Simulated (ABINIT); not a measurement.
# Quasiparticle gap of In2S3 (R-3c) in ABINIT

Wanted: ground state, empty states, screening and self-energy for In2S3 (R-3c).

Method: PBEsol and many-body steps on it, plane waves, in ABINIT 10.8.3.

This is a report of a sequence of runs, with most program output left out.

### Step 1. Set-up

Symmetry: R-3c, No. 167, trigonal system. Conventional cell: a = 6.561 Å, b = 6.561 Å, c = 17.570 Å, α = 90.00°, β = 90.00°, γ = 120.00°. Nearest to In lie 6 S at 2.51 to 2.75 Å. S has 4 In at 2.51 to 2.75 Å nearest. Farther neighbours and most contacts between anions are not listed.

The cell and positions come from the Crystallography Open Database and are kept as given unless a step says otherwise.

### Step 2. Ground state

This step: ABINIT 10.8.3; DFT, PBEsol, plane waves, norm-conserving pseudopotentials.

The ground-state density comes first.

The input, run.abi:

```
acell 3*1.0 Angstrom
rprim 
  3.280500000020 1.893997558088 5.856666666700
  -3.280500000020 1.893997558088 5.856666666700
  0.000000000000 -3.787995116177 5.856666666700
ntypat 2
znucl 49 16
natom 10
typat 1 1 1 1 2 2 2 2 2 2
xred 
  0.355000000000 0.355000000000 0.355000000000
  0.145000000000 0.145000000000 0.145000000000
  0.645000000000 0.645000000000 0.645000000000
  0.855000000000 0.855000000000 0.855000000000
  0.560000000000 0.940000000000 0.250000000000
  0.250000000000 0.560000000000 0.940000000000
  0.940000000000 0.250000000000 0.560000000000
  0.440000000000 0.060000000000 0.750000000000
  0.750000000000 0.440000000000 0.060000000000
  0.060000000000 0.750000000000 0.440000000000
pp_dirpath "pseudos"
pseudos "In.upf, S.upf"
ecut 33
ngkpt 4 4 4
nshiftk 1
shiftk 0 0 0
kptopt 1
chksymbreak 0
nband 69
occopt 1
tolvrs 1e-08
nstep 60
prtwf 0
indata_prefix "in"
outdata_prefix "out"
tmpdata_prefix "tmp"
```

The run is started by

```console
OMP_NUM_THREADS=1 mpirun -n 4 abinit run.abi > log
```

The job ended after 3.9 min (4 MPI ranks of Arm Neoverse V2, shared host; peak memory 0.77 GiB; 15 min of CPU time).

Numbers from this step:

| Item | Value |
| --- | --- |
| total energy | -23495.2234 eV |
| gap | 0.4814 eV |
| k of the valence top | 0.25, 0, 0 |
| k of the conduction bottom | 0, 0, 0 |
| least direct gap | 0.6974 eV |
| pressure | -3.080 GPa |

The gap is indirect, with the least direct gap 0.22 eV higher.

The cutoff was set for levels, not for stress, so the pressure can be off by some GPa.

### Step 3. Bands along the symmetry lines

Levels along a band path, at the cheap level, show where the edges lie and whether the meshes to come will hold them.

run.abi, as its differences from that of step 2:

```diff
@@ -23,12 +23,38 @@
 ecut 33
-ngkpt 4 4 4
-nshiftk 1
-shiftk 0 0 0
-kptopt 1
-chksymbreak 0
-nband 69
-occopt 1
-tolvrs 1e-08
-nstep 60
+iscf -2
+irdden 1
+kptopt 0
+nkpt 24
+kpt 
+  0.00000000 0.00000000 0.00000000
+  0.16666667 0.16666667 0.16666667
+  0.33333333 0.33333333 0.33333333
+  0.50000000 0.50000000 0.50000000
+  0.58787062 0.41212938 0.50000000
+  0.67574124 0.32425876 0.50000000
+  0.76361186 0.23638814 0.50000000
+  0.50000000 -0.23638814 0.23638814
+  0.50000000 -0.15759209 0.15759209
+  0.50000000 -0.07879605 0.07879605
+  0.50000000 0.00000000 0.00000000
+  0.33333333 0.00000000 0.00000000
+  0.16666667 0.00000000 0.00000000
+  0.00000000 0.00000000 0.00000000
+  0.12273136 -0.12273136 0.00000000
+  0.24546271 -0.24546271 0.00000000
+  0.36819407 -0.36819407 0.00000000
+  0.63180593 0.00000000 0.36819407
+  0.58787062 0.00000000 0.41212938
+  0.54393531 0.00000000 0.45606469
+  0.50000000 0.00000000 0.50000000
+  0.33333333 0.00000000 0.33333333
+  0.16666667 0.00000000 0.16666667
+  0.00000000 0.00000000 0.00000000
+istwfk *1
+nband 74
+nbdbuf 9
+tolwfr 1e-07
+nstep 50
 prtwf 0
+prtvol 0
 indata_prefix "in"
```

The job ended after 2.4 min (4 MPI ranks; peak memory 0.78 GiB).

This step gave:

```yaml
gap: 0.4675 eV
k_of_the_valence_top: 0.1227, -0.1227, 0
k_of_the_conduction_bottom: 0, 0, 0
least_direct_gap: 0.6974 eV
```

The gap is 0.467 eV, −0.014 eV from the run before at this level.

The electronic bands at the labelled points (eV, zero at the top of the highest filled band):

| point | band 57 | band 58 | band 59 | band 60 | band 61 | band 62 | band 63 | band 64 |
| --- | --- | --- | --- | --- | --- | --- | --- | --- |
| Γ | -0.34 | -0.33 | -0.23 | -0.23 | 0.47 | 2.24 | 3.12 | 4.86 |
| T | -0.33 | -0.33 | -0.33 | -0.33 | 2.03 | 2.03 | 3.50 | 3.50 |
| H2 | -0.60 | -0.60 | -0.36 | -0.36 | 2.42 | 2.42 | 3.08 | 3.08 |
| jump to H0 | -0.60 | -0.60 | -0.36 | -0.36 | 2.42 | 2.42 | 3.08 | 3.08 |
| L | -0.96 | -0.96 | -0.15 | -0.15 | 2.25 | 2.25 | 3.14 | 3.14 |
| Γ | -0.34 | -0.33 | -0.23 | -0.23 | 0.47 | 2.24 | 3.12 | 4.86 |
| S0 | -0.62 | -0.51 | -0.48 | -0.20 | 2.28 | 2.51 | 2.74 | 3.11 |
| jump to S2 | -0.62 | -0.51 | -0.48 | -0.20 | 2.28 | 2.51 | 2.74 | 3.11 |
| F | -0.92 | -0.64 | -0.21 | -0.17 | 2.58 | 2.88 | 2.90 | 3.42 |
| Γ | -0.34 | -0.33 | -0.23 | -0.23 | 0.47 | 2.24 | 3.12 | 4.86 |

### Step 4. Empty states on the mesh, 2×2×2 mesh, 557 bands

The sums over transitions need many empty states on a uniform mesh; this step solves for them.

The input, run.abi:

```
acell 3*1.0 Angstrom
rprim 
  3.280500000020 1.893997558088 5.856666666700
  -3.280500000020 1.893997558088 5.856666666700
  0.000000000000 -3.787995116177 5.856666666700
ntypat 2
znucl 49 16
natom 10
typat 1 1 1 1 2 2 2 2 2 2
xred 
  0.355000000000 0.355000000000 0.355000000000
  0.145000000000 0.145000000000 0.145000000000
  0.645000000000 0.645000000000 0.645000000000
  0.855000000000 0.855000000000 0.855000000000
  0.560000000000 0.940000000000 0.250000000000
  0.250000000000 0.560000000000 0.940000000000
  0.940000000000 0.250000000000 0.560000000000
  0.440000000000 0.060000000000 0.750000000000
  0.750000000000 0.440000000000 0.060000000000
  0.060000000000 0.750000000000 0.440000000000
pp_dirpath "pseudos"
pseudos "In.upf, S.upf"
ecut 33
ngkpt 2 2 2
nshiftk 1
shiftk 0 0 0
kptopt 1
chksymbreak 0
iscf -2
irdden 1
istwfk *1
nband 557
nbdbuf 50
tolwfr 1e-09
nstep 60
prtvol 0
indata_prefix "in"
outdata_prefix "out"
tmpdata_prefix "tmp"
```

It took 9.4 min on 4 MPI ranks; peak memory 1.1 GiB; 37 min of CPU time.

This step gave:

```
gap                                                           : 0.6218 eV
k of the valence top                                          : 0.5, 0, 0
k of the conduction bottom                                    : 0, 0, 0
least direct gap                                              : 0.6974 eV
k points computed                                             : 4
lowest point of the top converged band, above the valence top : 84.4361 eV
```

On this mesh the gap is 0.622 eV. The earlier step found 0.481 eV, so this mesh misses an edge.

### Step 5. Screening, 2×2×2 mesh, 507 bands, screening to 149.7 eV

The RPA dielectric matrix is built and inverted for each q.

This step: RPA screening on PBEsol, plane waves, norm-conserving pseudopotentials.

run.abi, as its differences from that of step 4:

```diff
@@ -28,10 +28,11 @@
 chksymbreak 0
-iscf -2
-irdden 1
 istwfk *1
-nband 557
-nbdbuf 50
-tolwfr 1e-09
-nstep 60
-prtvol 0
+occopt 1
+irdwfk 1
+optdriver 3
+nband 507
+ecuteps 5.5
+inclvkb 2
+awtr 1
+symchi 1
 indata_prefix "in"
```

It took 14 min on 4 MPI ranks; peak memory 6.1 GiB.

This step gave:

| Quantity | Value |
| --- | --- |
| ε∞ with local fields, on this mesh, along the program's q direction | 41.51 |
| the same without local fields | 43.62 |
| plasma frequency | 27.53 eV |
| plane waves in the screening matrix | 917 |

Local fields lower ε∞ by 5 %. On a Γ-centred mesh this coarse the value itself is usually too large, while a short band sum pulls it down.

### Step 6. Self-energy, 2×2×2 mesh, 507 bands, screening to 149.7 eV

The self-energy is evaluated for the states that the input lists, and the levels follow from it, in one-shot runs by the linearised quasiparticle equation.

This step: G0W0 on PBEsol, plane waves, norm-conserving pseudopotentials.

run.abi, as its differences from that of step 5:

```diff
@@ -31,8 +31,21 @@
 irdwfk 1
-optdriver 3
+optdriver 4
 nband 507
+gwcalctyp 0
+ecutsigx 33
+symsigma 1
+nkptgw 4
+kptgw 
+  0.5000000000 0.0000000000 0.0000000000
+  0.0000000000 0.0000000000 0.0000000000
+  0.5000000000 0.5000000000 0.0000000000
+  0.5000000000 0.5000000000 0.5000000000
+bdgw 
+  59 62
+  59 62
+  59 62
+  57 62
 ecuteps 5.5
-inclvkb 2
-awtr 1
-symchi 1
+irdscr 1
+ppmodel 1
 indata_prefix "in"
```

Run time: 6.1 min. Hardware: 4 MPI ranks; peak memory 5.3 GiB.

Numbers from this step:

```
G0W0 gap on the mesh                         : 1.538 eV
starting gap on the mesh                     : 0.6218 eV
k of the valence top                         : 0.5, 0, 0
k of the conduction bottom                   : 0, 0, 0
Z at the valence top                         : 0.773
Z at the conduction bottom                   : 0.801
least direct G0W0 gap on the computed points : 1.619 eV
```

The gap on the mesh goes from 0.62 eV to 1.54 eV, a correction of +0.92 eV. The start differs from the 0.48 eV found before because the two sample other k points.

Limits: finite bands, cutoff and mesh; no spin-orbit coupling; coarse k mesh. v1 is the top filled band, c1 the lowest empty one. Levels before and after the correction, in eV, zero at the valence-band top of each column:

|  | conduction bottom | valence top |
| --- | --- | --- |
| Kohn-Sham | 0.62 | 0.00 |
| G0W0 | 1.54 | 0.00 |

|  | level | energy (eV) |
| --- | --- | --- |
| Kohn-Sham | (0.5 0 0) v2-v1 | 0.000 |
| Kohn-Sham | (0.5 0 0) c1-c2 | 2.403 |
| Kohn-Sham | Γ v2-v1 | -0.076 |
| Kohn-Sham | Γ c1 | 0.622 |
| Kohn-Sham | Γ c2 | 2.390 |
| G0W0 | (0.5 0 0) v2-v1 | 0.000 |
| G0W0 | (0.5 0 0) c1-c2 | 3.171 |
| G0W0 | Γ v2-v1 | -0.081 |
| G0W0 | Γ c1 | 1.538 |
| G0W0 | Γ c2 | 3.109 |

### Step 7. Where the time went

Times are wall times on 4 MPI ranks of Arm Neoverse V2, shared host, good to a factor of about two.

| step | time | share | memory (GiB) |
| --- | --- | --- | --- |
| ground state | 3.9 min | 11 % | 0.77 |
| bands along the symmetry lines | 2.4 min | 7 % | 0.78 |
| empty states on the mesh | 9.4 min | 27 % | 1.1 |
| screening | 14 min | 38 % | 6.1 |
| self-energy | 6.1 min | 17 % | 5.3 |

### Step 8. Results

```yaml
pbesol_gap: 0.47 eV, indirect
g0w0_gap_on_the_mesh: 1.54 eV
g0w0_gap_over_the_zone_rigid_shift: 1.38 eV
gw_settings: 2×2×2 mesh, 507 bands, screening to 149.7 eV, Godby-Needs plasmon pole
known_limits: not at the basis limit; mesh may overstate the screening; no spin-orbit coupling; coarse k mesh
```

**Reading.** G0W0 moves the gap on the mesh from 0.62 eV to 1.54 eV (+0.92 eV), with Z of 0.77 and 0.80 at the edges. The mesh misses the band edges by 0.15 eV in all; a rigid shift gives 1.38 eV for the zone. Local fields lower the RPA ε∞ on this mesh from 43.62 to 41.51; a Γ-centred mesh this coarse tends to raise both, most where the direct gap is narrow, while a short band sum lowers them. Bands and cutoff are finite, so the gap is not at the basis limit. The miss can reach some tenths of an eV and take either sign; the mesh is an error of its own. A denser mesh or path gives a starting gap of 0.47 eV: the GW mesh misses a band edge, so its gaps are not the fundamental one. The 2×2×2 mesh is coarse for this cell, which bears on the long-range parts of exchange and screening. The RPA ε∞ on this mesh reaches over 25; with a narrow direct gap a coarse mesh can overstate it, and the correction is then too small. The many-body steps are scalar-relativistic: spin-orbit coupling is not in them.

[Paths, hosts, dates, memory and timing lines, banners, echoed tables and standing remarks are left out of the program output.]

[Logs are printed without paths, hosts, clocks, repeated set-up lines and the standing remarks that a program may print on its own settings, such as how far it seeks lower states.]

[Runs of the session that timed out or met a known fault of the program may be left out.]

[Hosts, paths, dates, database ids (printed as entryN), source tags and the programs' standing remarks are cut or masked in the printed files.]

[G0W0 gaps are taken among the corrected bands and points alone; a level outside them can change the order at an edge.]

[Where the unnamed code stands beside ABINIT at settings called matched, ABINIT's density can come from a denser mesh and the files from another edition; pairs whose starting gaps differed by over 0.03 eV were left out, so agreement reads better than it is.]
